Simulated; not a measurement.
# V_B (+1) in a 36-atom cell of BP (F-43m), part 2 of 2

Wanted: the geometry of V_B at charge +1 in BP (F-43m), and the states that it brings. We take a cell of 36 host atoms with 1 B taken out.

Plane-wave PAW DFT, r2SCAN; relaxation and single points of a defect supercell at fixed charge in a uniform background.

So far. Step 2 (Geometry, r2SCAN): Among the atoms that came to bonding distance: P22–P4 2.36 Å (from 3.21).

## 3. Single point

Level of this step: plane-wave PAW DFT, r2SCAN; single point of a charged defect supercell on the structure relaxed with r2SCAN; PAW set soft_1.

The relaxed structure is kept and the sampling changed to a 2×2×2 shifted mesh. This run also reports how far each state near the gap is spread.

The sampling is now a 2×2×2 shifted mesh.

The input, qp1.point/input.yaml:

```yaml
crystal:
  checkpoint: "../qp1.relax.run"
  host: checkpoint
total_charge: 1
basis:
  ecutwfc: 500
  xc_grid: 2
hamiltonian:
  xc: r2scan
  pseudopotentials: { kind: paw, paw: { folder: soft_1 } }
kpoints:
  mp_grid: { grid: [2, 2, 2], shift: [0.5, 0.5, 0.5] }
scf:
  occupations: { method: fermi_dirac, width: 0.01 }
  max_iter: 60
output:
  forces: true
  eigenvalues: true
  charged_corrections:
    epsilon: 9.31
    static_epsilon: 9.42
    defect_position: [0.5, 0.333333, 0.666667]
  eigenstates: { localisation: true }
  populations: true
  band_densities: [{ bands: [v1, v1] }, { bands: [c1, c1] }]
  write_density: true
  write_potential: true
  volumetric_format: npy
checkpoint:
  read: "../qp1.relax.run"
  write: "../qp1.point.run"
  compress: false
  write_wavefunctions: false
  write_every: 100000
```

On the command line:

```
dft run input.yaml --threads 8 --pin off --max-ram 15073MiB --backend cpu --events-out ev --progress --plain --runs-dir out
```

Numbers of over 12 decimals in the logs are rounded to 6 here.

What it wrote:

```text
[...]
crystal.checkpoint: the structure is that of <dir>, a `relax` run, at its step 13: its result, under r2scan at a charge of 1 e; 35 atoms read, 0 with a starting moment; crystal.structure_sha256 for this input is
[...]
Crystal: 35 atoms, lattice volume = 420.086 Å³
Basis set: ecut = 500 eV, 10687 PW (Γ), exchange–correlation on 96×144×144 points (8 copies of the dense FFT grid, shifted against one another)
Bands: 105, of which v1, the nominal top of the filled ones, is band 70 counted from 1 (69 counted from 0)
Symmetry: 1 space group operations
[...]
k-points: 4 of 8 (time reversal used)
[...]
SCF iter   7: F=-16349.369801 eV  HF=-16349.369801 eV  |F-HF|=5.68e-10  |Δ(HF+E_count)|=   6.31e-8  Δρ=1.24e-6  dr2=9.55e-9  dr2_τ=4.55e-10  ethr=7.14e-11  ⟨swp⟩=13.5  Hψ=3054  notcnv=0
SCF 1 converged in 7 iterations: F = -16349.369801 eV  dr2 = 9.55e-9
[...]
SCF converged after 7 iterations
Free energy (F): -16349.369801 eV
[...]
Internal energy: -16349.369801 eV  (E = F + TS)
E sigma→0 (E₀):  -16349.369801 eV
Fermi energy:    8.833006 eV
[...]
--- Forces (eV/Å), atoms counted from 1 ---
  atom   1  B     -0.29578957    -0.05252312    -0.00234595
  atom   2  P      0.17894754     0.24779313    -0.09090289
  [... 1 atom left out ...]
  atom   4  P      0.08453855    -0.02273489    -0.02211709
  [... 1 atom left out ...]
  atom   6  P     -0.03534915    -0.00613762     0.21522313
  atom   7  B     -0.06065917    -0.11080332    -0.11616837
  [... 2 atoms left out ...]
  atom  10  P     -0.03987638     0.21441059    -0.00545675
  atom  11  B     -0.65195753    -0.16587772    -0.16580496
  [... 7 atoms left out ...]
  atom  19  B      0.23847933     0.12021718    -0.10704213
  [... 2 atoms left out ...]
  atom  22  P      0.24435828    -0.09060441    -0.08511868
  [... 2 atoms left out ...]
  atom  25  B     -0.33069963     0.04180135     0.37061615
  [... 6 atoms left out ...]
  atom  32  B      0.23898373    -0.10673213     0.12378604
  [... 1 atom left out ...]
  atom  34  B     -0.33015307     0.37060045     0.04086855
  [... 1 atom left out ...]
  max |Σ_I F_I| component: 1.26e-3 eV/Å
--- Charged-cell corrections in eV (Makov–Payne, q = +1.000 e, ε = 9.310 of the electrons, 9.420 with the ions) ---
[...]
E_corr1          = +0.289570  (monopole, q²α_M/2εL)
  F Makov-Payne    = n/a  (the rows are of the electrons' constant alone; dft place-levels tells what screens the charge)
[...]
--- Band table (eV) ---
[...]
[... further k-points left out ...]
--- Löwdin populations: 35 sites ---
  site symbol       q [e]
     0      B      3.6238
     1      P      4.2210
  [... 1 atom left out ...]
     3      P      4.3672
  [... 1 atom left out ...]
     5      P      4.4696
     6      B      3.6079
  [... 2 atoms left out ...]
     9      P      4.4694
    10      B      3.5909
  [... 7 atoms left out ...]
    18      B      3.5859
  [... 2 atoms left out ...]
    21      P      4.3786
  [... 2 atoms left out ...]
    24      B      3.6340
  [... 6 atoms left out ...]
    31      B      3.5859
  [... 1 atom left out ...]
    33      B      3.6340
  [... 1 atom left out ...]
  spilling = 0.008743 (of n_electrons = 140.000000)
--- Band densities, each state counted as filled ---
  window                                       electrons  max residual (eV)  cut levels
  bands: [v1, v1]                               2.000000             1.9e-9           0
  bands: [c1, c1]                               2.000000             2.8e-4           0
```

Elapsed: 5 s, on 8 threads of Intel Xeon 6975P-C (Granite Rapids), shared host; peak memory 1.5 GiB; 32 s of CPU time.

Under r2SCAN at a 2×2×2 shifted mesh the largest force component on this structure is 0.65 eV/Å, so it isn't at rest in these settings.

From eigenstates.tsv, first k-point; energies on the run's zero. The participation number counts the atoms that a state is spread over, of 35; bands count from 0.

| spin | band | energy (eV) | occupation | participation | largest share on | share |
| --- | --- | --- | --- | --- | --- | --- |
| both | 64 | 7.251 | 2.00 | 31.0 | P2 | 0.04 |
| both | 65 | 7.430 | 2.00 | 26.7 | P29 | 0.07 |
| both | 66 | 7.491 | 2.00 | 30.2 | B34 | 0.05 |
| both | 67 | 7.771 | 2.00 | 28.5 | P29 | 0.06 |
| both | 68 | 8.119 | 2.00 | 28.0 | B1 | 0.06 |
| both | 69 | 8.631 | 2.00 | 20.9 | P4 | 0.12 |
| both | 70 | 9.887 | 0.00 | 7.9 | P6 | 0.23 |
| both | 71 | 10.758 | 0.00 | 6.9 | P22 | 0.27 |
| both | 72 | 11.201 | 0.00 | 33.1 | P22 | 0.04 |
| both | 73 | 11.393 | 0.00 | 32.1 | P31 | 0.05 |
| both | 74 | 11.790 | 0.00 | 31.1 | P14 | 0.06 |

Under r2SCAN at the first k-point of a 2×2×2 shifted mesh, the highest filled state is spread over 21 of 35 atoms, and the lowest empty one, 1.26 eV above it, is spread over 8 of 35 atoms.

Löwdin populations of the atoms near the centre, and their excess over far atoms of the same element, which can also hold differences between inequivalent host sites (the log counts sites from 0):

| atom | distance from the centre (Å) | electrons | excess |
| --- | --- | --- | --- |
| P6 | 1.95 | 4.470 | 0.211 |
| P10 | 1.96 | 4.469 | 0.211 |
| P4 | 2.41 | 4.367 | 0.109 |
| P22 | 2.44 | 4.379 | 0.120 |
| B11 | 3.14 | 3.591 | -0.033 |
| B19 | 3.14 | 3.586 | -0.038 |
| B32 | 3.14 | 3.586 | -0.038 |
| B25 | 3.16 | 3.634 | 0.010 |

Smooth density of the highest filled band in the bc plane at fractional x = 0.500, through the centre, with atoms of B within 0.45 Å of it.

Ten steps, logarithmic in the rise over the least value, from '0' (0.000 Å⁻³) to '9' (0.054 Å⁻³), each cell a mean:
```
666666778755434677544434677
655555677754444676532444567
543467776543455555531355455
322468998641245544320145653
200257999853123443210025665
420135788875312344442003566
642123567777643455765312456
654343345678875677787644566
554556533578997678678765677
544567753358999677657775677
433457775346898666655676555
322345776424677656653455554
322344555411345556653234555
432233344320012356653212355
543222345542013456764322345
554333555565324576676543455
555545677666544677677765566
544555677656665566656776556
422455556544565455444677555
321356665421345543322467765
531235777520023443200245776
643334678752000234310013577
765444468874112224542012467
676666666775323555554223566
```
Columns run along b (9.6 Å), rows up along c (9.6 Å). Atoms in or near the plane, at fractional coordinates: B at (0.00, 0.99), B at (0.00, 0.33), B at (0.99, 0.67), B at (0.34, 0.99), B at (0.34, 0.33), B at (0.67, 0.00), B at (0.66, 0.34), B at (0.66, 0.67).

Smooth density of the lowest empty band in the bc plane at fractional x = 0.500, through the centre, with atoms of B within 0.45 Å of it.

Ten steps, logarithmic in the rise over the least value, from '0' (0.00 Å⁻³) to '9' (0.14 Å⁻³), each cell a mean:
```
577655434442221000111111122
466532222444321000011112223
333346775322221000000112222
111368998630000121000001222
101357999741001232000001222
211246788641001332000001222
321123555423431343233211333
332111222136765244455531344
433211000257897434367653355
433220000257999623236775245
322210000246899624423565223
211111111124677535531244322
110001221112344346642012322
100001233211112366643100122
100012333321002467643110012
111123444332112355544432111
112223455433222233566654211
111222234432222222466665311
100234322222122221245666532
210135664210001121013456664
310014676420000111001235665
422212467531000111000024666
444442246631000011000013566
456655323420000001000001356
```
Columns run along b (9.6 Å), rows up along c (9.6 Å). Atoms in or near the plane, at fractional coordinates: B at (0.00, 0.99), B at (0.00, 0.33), B at (0.99, 0.67), B at (0.34, 0.99), B at (0.34, 0.33), B at (0.67, 0.00), B at (0.66, 0.34), B at (0.66, 0.67).

Valence density in the bc plane at fractional x = 0.500, through the centre, with atoms of B within 0.45 Å of it. It is the smooth field of the valence electrons, not physical close to the nuclei.

Ten even steps from '_' (0.04 e/Å³) to '@' (0.76 e/Å³), each cell a mean:
```
**%%%%##++++##@@@@##%%@@##****##%%@@##@@@@##****##@@@@
%%##%%%%%%##%%@@@@%%##%%%%%%####%%%%####%%%%%%##%%@@@@
++====++##%%##%%##++====++########**==----++##########
--::..::--++****++--::..::--**%%##++--....::--**####**
--..____..::======::..____..--##@@**--..____..==##%%**
++::________..::::....______::++@@%%++::______::++@@%%
##==..__________________....::++%%@@##++::....::++%%@@
**##==::..____________..::--==**%%##**%%**==--==**%%**
##%%##++--..__________..--++**%%@@@@##@@@@##****##@@@@
########**==::..______..--**##%%@@%%####%%@@%%##%%@@%%
======++**++==::________::++######**==--==++########**
::....--==****==::______..--**%%##++--....::==**%%%%++
--..__..::==****==..______..==##%%**--..____..==##%%**
++::____..--**%%**--..______::++%%%%++::______::++%%%%
##==::....::++%%%%**==::....::++##%%##==::....::==%%@@
**##++--::--++%%##**##++------++%%****##++------++%%##
##@@@@##**++**%%@@**@@@@##****##@@@@##%%%%******##@@@@
####%%%%%%##%%@@@@%%##%%%%%%##%%@@%%##****##%%##%%@@%%
==--==++######%%##++====++########**==----==**######**
--....::==**####**--::..::==**####++--......--**####++
--..____..==##@@##--..____..--##%%##--..____..--**##**
==::______::++@@@@++::______::++%%%%++::______::==####
##==::....::==%%@@%%==::....::==%%@@%%++::....::==##%%
**##++--::--++%%##**%%++------++%%##**##**==----++####
```
Columns run along b (9.6 Å), rows up along c (9.6 Å). Atoms in or near the plane, at fractional coordinates: B at (0.00, 0.99), B at (0.00, 0.33), B at (0.99, 0.67), B at (0.34, 0.99), B at (0.34, 0.33), B at (0.67, 0.00), B at (0.66, 0.34), B at (0.66, 0.67).

From the caveats of place-levels on the r2SCAN run of this state at a 2×2×2 shifted mesh, each cut to its opening words:

- charge +1: how wide its charge is, is not read beside other atoms or cores, and a band state would take no correction
- charge +1: the host's ions (past the first shell or, of a walk that freed a part, those that it held) aren't shown at rest: they stand up to 0.199 Å off their sites, 4.41 [...]
- charge +1: its sublattices stand up to 0.0184 Å off the host's, which by the two runs' forces adds about -0.17 eV to its energy against the host's, and moves the band [...]
- charge +1: its displacements don't fall off away from the defect: farther atoms stand 0.055 Å off the host's places

## 4. Summary of results

```
charge                                                                 : +1
total moment                                                           : none, the run has no spin polarisation
energy gained in the first finished relaxation of this state as set up : 1.47 eV, from the randomly displaced start
largest displacement from the ideal sites                              : 0.49 Å
atoms nearest to the centre                                            : P 1.95, P 1.96, P 2.41, P 2.44, B 3.14, B 3.14, B 3.14, B 3.16, B 3.16 Å
highest filled state at the first k-point                              : spread over 21 of 35 atoms
lowest empty state at the first k-point                                : 1.26 eV above it, spread over 8 of 35 atoms
```

In words: At charge +1 the cell relaxes by 1.47 eV from its start (a figure that depends in part on that start) in its first finished relaxation; after the last one (r2SCAN) atoms stand up to 0.49 Å from the ideal sites; at the first k-point the highest filled state is spread over 21 of 35 atoms and the lowest empty one lies 1.26 eV above it. place-levels (r2SCAN) holds charge +1 at 0 μB, and puts (+1/0) at 0.10 eV above the valence top, with a gap of 1.24 eV. The energy fell by 1.470 eV from the randomly displaced start; against the sites as typed, P22 ends farthest off, by 0.49 Å, once the mean shift is taken out. Against a neutral run at the same places, place-levels reads the difference in charge as wide (1.90 Å where it is widest against the cell, wide from 1.36 Å); the carrier so read can be that of either run. What this leaves open: the images are only 6.4 Å apart; r2SCAN makes the gap too small and tends to spread out bound carriers; force components of up to 0.65 eV/Å remain in a run at the final settings.

[Logs are printed without paths, hosts, clocks, repeated set-up lines and the standing remarks that a program may print on its own settings, such as how far it seeks lower states.]

[Hosts, paths, dates, database ids (printed as entryN), source tags and the programs' standing remarks are cut or masked in the printed files.]

[A defect's name tells the site on which it was built; relaxed atoms can leave that site.]

[For some hosts the program warned that the k-mesh of the response run may be too coarse for force constants and the static dielectric constant; such warnings are not shown here.]
